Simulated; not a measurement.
# Charge state +2 of Mg_i (void) in GaN (F-43m), part 2 of 2

Aim: the structure, spin and electronic states of Mg_i (void) in GaN (F-43m) with charge +2. The model is a cell of 54 host atoms with 1 Mg put in.

Plane-wave PAW DFT, r2SCAN; relaxation and single points of a defect supercell at fixed charge in a uniform background.

So far: The structure; Geometry, r2SCAN.

## 3. Single point

Level of this step: plane-wave PAW DFT, r2SCAN; single point of a charged defect supercell on the structure relaxed with r2SCAN; PAW set soft_1.

This run also reports how far each state near the gap is spread.

File qp2.point/input.yaml:

```yaml
crystal:
  checkpoint: "../qp2.relax.run"
  host: checkpoint
total_charge: 2
basis:
  ecutwfc: 500
  xc_grid: 2
hamiltonian:
  xc: r2scan
  pseudopotentials: { kind: paw, paw: { folder: soft_1 } }
kpoints:
  mp_grid: { grid: [2, 2, 2], shift: [0.5, 0.5, 0.5] }
scf:
  occupations: { method: fixed }
  max_iter: 100
output:
  forces: true
  eigenvalues: true
  charged_corrections:
    epsilon: 6.0
    static_epsilon: 10.56
    defect_position: [0.25, 0.25, 0.916667]
  eigenstates: { localisation: true }
  populations: true
  band_densities: [{ bands: [v1, v1] }, { bands: [c1, c1] }]
  write_density: true
  write_potential: true
  volumetric_format: npy
checkpoint:
  read: "../qp2.relax.run"
  write: "../qp2.point.run"
  compress: false
  write_wavefunctions: false
  write_every: 100000
```

Launch:

```
$ dft run input.yaml --threads 4 --pin off --max-ram 15073MiB --backend cpu --events-out ev --progress --plain --runs-dir out
```

Numbers of over 12 decimals in the logs are rounded to 6 here.

The log of the run:

```text
[...]
Warning: the atoms were moved onto the symmetric positions of the space group found under crystal.symmetry.tolerance 1.0e-5 (fractional; [...]
Warning: at least one further symmetry operation maps every atom of the structure, as the run holds it, onto an atom to within 2.03e-5 (fractional), and is not used: no operation is sought that the atoms, as the run holds them, miss by more than 2.00e-5, [...]
Warning: checkpoint.read: the run can stay near the saved state's solution: 43 site(s) moved relative to the saved geometry (max |Δs| = 5.308e-6 fractional); [...]
crystal.checkpoint: the structure is that of <dir>, a `relax` run, at its step 5: its result, under r2scan at a charge of 2 e; 55 atoms read, 0 with a starting moment; crystal.structure_sha256 for this input is
[...]
Crystal: 55 atoms, lattice volume = 614.353 Å³
Basis set: ecut = 500 eV, 15593 PW (Γ), exchange–correlation on 144×144×144 points (8 copies of the dense FFT grid, shifted against one another)
Bands: 302, of which v1, the nominal top of the filled ones, is band 247 counted from 1 (246 counted from 0)
Symmetry: 2 space group operations
[...]
k-points: 3 of 8 (time reversal used)
[...]
SCF iter   1: F=—  HF=-114706.887566 eV  |F-HF|=—  |Δ(HF+E_count)|=         —  Δρ=1.85e-6  dr2=1.85e-8  dr2_τ=3.45e-7  ethr=4.36e-8  ⟨swp⟩=4.0  Hψ=5772  notcnv=0  defer=159
eigensolver tolerance schedule: the retry pair's looser diagonalisation over-reported the residual by 11661.25 of it (diagonalisation noise at 0.20 of the residual, at the tolerance the schedule requests for it); [...]
[...]
SCF iter   2: F=—  HF=-114706.887535 eV  |F-HF|=—  |Δ(HF+E_count)|=   3.17e-5  Δρ=1.13e-6  dr2=7.70e-9  dr2_τ=3.35e-10  ethr=3.74e-12  ⟨swp⟩=13.7  Hψ=7693  notcnv=0
SCF iter   3: F=-114706.887535 eV  HF=-114706.887535 eV  |F-HF|=1.16e-10  |Δ(HF+E_count)|=   1.72e-9  Δρ=5.76e-7  dr2=2.19e-9  dr2_τ=1.85e-10  ethr=1.56e-12  ⟨swp⟩=5.0  Hψ=5136  notcnv=0
SCF 1 converged in 3 iterations: F = -114706.887535 eV  dr2 = 2.19e-9
[...]
SCF converged after 3 iterations
Free energy (F): -114706.887535 eV
[...]
Internal energy: -114706.887535 eV  (E = F + TS)
E sigma→0 (E₀):  -114706.887535 eV
Fermi energy:    9.644696 eV
[...]
--- Forces (eV/Å), atoms counted from 1 ---
  atom   1  Ga     0.00083303     0.00102017     0.00117668
  atom   2  N     -0.00048159     0.00060305    -0.00067312
  [... 4 atoms left out ...]
  atom   7  Ga    -0.00021860    -0.00097304    -0.00097304
  atom   8  N      0.00195904     0.00077129     0.00077129
  [... 3 atoms left out ...]
  atom  12  N     -0.00048159    -0.00067312     0.00060305
  [... 6 atoms left out ...]
  atom  19  Ga     0.00144036    -0.00057589    -0.00006739
  atom  20  N      0.00025469     0.00079697     0.00010274
  [... 3 atoms left out ...]
  atom  24  N     -0.00178228     0.00020258     0.00020258
  atom  25  Ga    -0.00140017    -0.00069561    -0.00069561
  [... 4 atoms left out ...]
  atom  30  N      0.00025469     0.00010274     0.00079697
  [... 24 atoms left out ...]
  atom  55  Mg    -0.00010756     0.00030077     0.00030077
  max |Σ_I F_I| component: 1.13e-3 eV/Å
--- Charged-cell corrections in eV (Makov–Payne, q = +2.000 e, ε = 6.000 of the electrons, 10.560 with the ions) ---
[...]
E_corr1          = +1.630788  (monopole, q²α_M/2εL)
  F Makov-Payne    = n/a  (the rows are of the electrons' constant alone; dft place-levels tells what screens the charge)
[...]
--- Band table (eV) ---
[...]
[... further k-points left out ...]
--- Löwdin populations: 55 sites ---
  site symbol       q [e]
     0     Ga     12.1449
     1      N      5.8541
  [... 4 atoms left out ...]
     6     Ga     12.2694
     7      N      5.8541
  [... 3 atoms left out ...]
    11      N      5.8541
  [... 6 atoms left out ...]
    18     Ga     12.2694
    19      N      5.8541
  [... 3 atoms left out ...]
    23      N      5.8541
    24     Ga     12.2697
  [... 4 atoms left out ...]
    29      N      5.8541
  [... 24 atoms left out ...]
    54     Mg      8.2392
  spilling = 0.001756 (of n_electrons = 494.000000)
--- Band densities, each state counted as filled ---
  window                                       electrons  max residual (eV)  cut levels
  bands: [v1, v1]                               2.000000            8.8e-10           1
  bands: [c1, c1]                               2.000000             9.4e-5           0
```

The job ended after 42 s (4 threads of AMD EPYC 7R13 (Zen 3), shared host; peak memory 3.6 GiB; 2.7 min of CPU time).

States next to the filling edge at the first k-point, on the run's own zero (eigenstates.tsv). The participation number counts the atoms that a state is spread over, of 55; bands count from 0.

```tsv
spin	band	energy (eV)	occupation	participation	largest share on	share
both	241	8.961	2.00	25.6	N52	0.08
both	242	8.969	2.00	29.6	N10	0.05
both	243	9.171	2.00	34.9	N6	0.04
both	244	9.171	2.00	34.9	N34	0.05
both	245	9.645	2.00	31.4	N52	0.05
both	246	9.645	2.00	31.4	N52	0.05
both	247	12.431	0.00	51.8	Ga7	0.03
both	248	14.061	0.00	42.4	Ga19	0.05
both	249	14.094	0.00	42.6	Ga7	0.05
both	250	14.095	0.00	42.6	Ga19	0.05
both	251	14.462	0.00	48.8	N26	0.03
```

Under r2SCAN at the first k-point of a 2×2×2 shifted mesh, the highest filled state is spread over 31 of 55 atoms, and the lowest empty one, 2.79 eV above it, is spread over 52 of 55 atoms.

Löwdin populations of the atoms near the centre, and their excess over far atoms of the same element, which can also hold differences between inequivalent host sites (the log counts sites from 0):

```tsv
atom	distance from the centre (Å)	electrons	excess
Mg55	0.00	8.239	-
N8	2.19	5.854	0.068
N20	2.19	5.854	0.068
N30	2.19	5.854	0.068
N2	2.19	5.854	0.068
N12	2.19	5.854	0.068
N24	2.19	5.854	0.068
Ga25	2.22	12.270	0.140
```

Smooth density of the highest filled band in the ac plane at fractional y = 0.250, through the centre, with atoms of Mg within 0.45 Å of it.

Values in units of 1e-3 Å⁻³, 13 rows by 16 columns, each cell a mean:
```
0.3 0.5 0.3 0.1 0.2 0.2 0.4 0.3 0.1 0.0 0.3 0.6 0.7 0.2 0.0 0.0
0.1 0.4 0.6 0.2 0.1 0.1 0.4 0.6 0.2 0.0 0.1 0.3 0.8 0.5 0.1 0.1
0.4 0.3 0.9 0.6 0.3 0.3 0.2 0.9 0.7 0.3 0.7 0.3 0.9 1.2 0.3 0.5
1.5 0.6 0.2 0.2 0.3 0.7 0.3 0.2 0.4 0.4 1.4 1.3 0.4 0.4 0.2 0.9
1.1 1.1 0.4 0.0 0.0 0.3 0.4 0.2 0.1 0.1 0.7 1.2 0.9 0.2 0.0 0.4
0.2 0.4 0.3 0.1 0.0 0.0 0.1 0.1 0.0 0.0 0.1 0.2 0.4 0.2 0.0 0.0
0.2 0.7 1.3 0.6 0.3 0.3 0.1 0.3 0.2 0.2 0.3 0.3 1.1 1.1 0.3 0.3
1.2 0.4 0.6 0.6 0.6 1.1 0.6 0.2 0.2 0.3 1.1 0.8 0.4 0.7 0.3 0.9
1.5 1.3 0.3 0.1 0.3 1.0 1.3 0.5 0.1 0.1 0.8 1.3 0.8 0.2 0.1 0.6
0.4 0.6 0.3 0.0 0.0 0.2 0.5 0.4 0.1 0.0 0.1 0.4 0.5 0.1 0.0 0.1
0.2 0.6 0.7 0.2 0.1 0.1 0.1 0.2 0.1 0.1 0.1 0.1 0.3 0.2 0.0 0.1
0.2 0.3 0.8 0.5 0.3 0.3 0.1 0.1 0.2 0.4 0.9 0.5 0.2 0.2 0.1 0.2
0.6 0.4 0.2 0.2 0.2 0.6 0.3 0.1 0.1 0.3 1.0 1.3 0.6 0.1 0.1 0.2
```
Columns run along a (9.5 Å), rows up along c (9.5 Å). Atoms in or near the plane, at fractional coordinates: Mg at (0.25, 0.92).

Smooth density of the lowest empty band in the ac plane at fractional y = 0.250, through the centre, with atoms of Mg within 0.45 Å of it.

Ten even steps from '0' (0.26 × 1e-3 Å⁻³) to '9' (9.29 × 1e-3 Å⁻³), each cell a mean:
```
755310002356899754211356898
542210110123468864211135787
421000000000124665210013566
310000000000001344210001345
320000023210000133310000134
321000124532000112221000012
222211245665321111111100111
122334467777754332111211112
212345689878997643211222222
111235789877898764211122222
100013577654456764210001222
100001345532113454210000122
210000124421001234310000012
211000012221000112211000011
111110111122111111111111111
112332222112222121112232222
222344544222233222212345443
321235676421223332211246665
310014688531112332110125786
520002489741001233210013798
730000269973100123210002699
852000147886311122221112578
764100125778753222122223577
776310024668996532112345788
```
Columns run along a (9.5 Å), rows up along c (9.5 Å). Atoms in or near the plane, at fractional coordinates: Mg at (0.25, 0.92).

Electrostatic potential energy in the ac plane at fractional y = 0.250, through the centre, with atoms of Mg within 0.45 Å of it. With pseudopotentials it is smooth inside the atoms' cores, unlike the true potential.

Values in eV, 13 rows by 16 columns, each cell a mean:
```
 5  6  2 -1 -1  2  5  7 11 11  8  3  3 10 12  9
12 12  9  1 -1  0  9 12 13 12 12 12 12 12 12 12
 7 12 13 10  4  3  9 13 13  9  5  9 13 14 11  6
 7  4 12 13  7  0  3 11 13  8  3  6  6 13 11  2
 4  2  8 12 10  2  1  4 11 11  5  4  2 10 12  7
11  9 11 12 12 10  6  7 11 12 12 10 10 12 12 12
10 13 14 12  9  9 12 13 12 10  8 11 13 14 12  9
 4  6 13 12  3  4  4 11 13  7  2  4  9 13 10  2
 6  2  9 12  7  5  4  5 12 11  3  7  2 11 12  5
 8  6 10 12 12  9  5  8 12 12 11  7  6 10 12 11
12 13 13 13 11 10 12 13 13 12 11 12 13 12 10 10
 5 11 12 12  7  1  4 11 13  8  3  5 11 12  7  1
 1  3  5  4  5  1  1  4 11  8  3  8  3 11  9  1
```
Columns run along a (9.5 Å; values clipped at the 3rd and 97th percentile), rows up along c (9.5 Å). Atoms in or near the plane, at fractional coordinates: Mg at (0.25, 0.92).

From the caveats of place-levels on the r2SCAN run of this state at a 2×2×2 shifted mesh, each cut to its opening words:

- charge +2: it parts from the run at its places by a charge that spreads by about 2.6 Å along one vector (1.3 Å or more is wide), by its potential at epsilon 6, taken for [...]
- charge +2: its alignment with the host at atomic sites is doubtful: the mean over the far sites moves by -0.1845 eV from their farther parts to their nearer, more than [...]

## 4. Summary of results

| Quantity | Value |
| --- | --- |
| charge | +2 |
| total moment | none, the run has no spin polarisation |
| energy gained in the first finished relaxation of this state as set up | 8.93 eV, from the start as set up |
| largest displacement from the places given at the start | 0.28 Å |
| neighbours of Mg55 | N 2.19, N 2.19, N 2.19, N 2.19, N 2.19, N 2.19, Ga 2.23, Ga 2.23, Ga 2.23, Ga 2.23 Å |
| highest filled state at the first k-point | spread over 31 of 55 atoms |
| lowest empty state at the first k-point | 2.79 eV above it, spread over 52 of 55 atoms |

In words: At charge +2 the cell relaxes by 8.93 eV from its start (a figure that depends in part on that start) in its first finished relaxation; after the last one (r2SCAN) atoms stand up to 0.28 Å from the places given at the start; at the first k-point the highest filled state is spread over 31 of 55 atoms and the lowest empty one lies 2.79 eV above it. place-levels (r2SCAN) holds charge +2 at 0 μB, and puts (+2/+1) at 2.20 eV (with band filling) (no change of the lowest state) above the valence top, with a gap of 2.17 eV. The energy fell by 8.926 eV from the randomly displaced start; against the sites as typed, Ga25 ends farthest off, by 0.28 Å, once the mean shift is taken out. Against a neutral run at the same places, place-levels reads the difference in charge as wide (2.57 Å where it is widest against the cell, wide from 1.35 Å); the carrier so read can be that of either run. What this leaves open: r2SCAN makes the gap too small and tends to spread out bound carriers.

[Logs are printed without paths, hosts, clocks, repeated set-up lines and the standing remarks that a program may print on its own settings, such as how far it seeks lower states.]

[Hosts, paths, dates, database ids (printed as entryN), source tags and the programs' standing remarks are cut or masked in the printed files.]

[A defect's name tells the site on which it was built; relaxed atoms can leave that site.]

[For some hosts the program warned that the k-mesh of the response run may be too coarse for force constants and the static dielectric constant; such warnings are not shown here.]
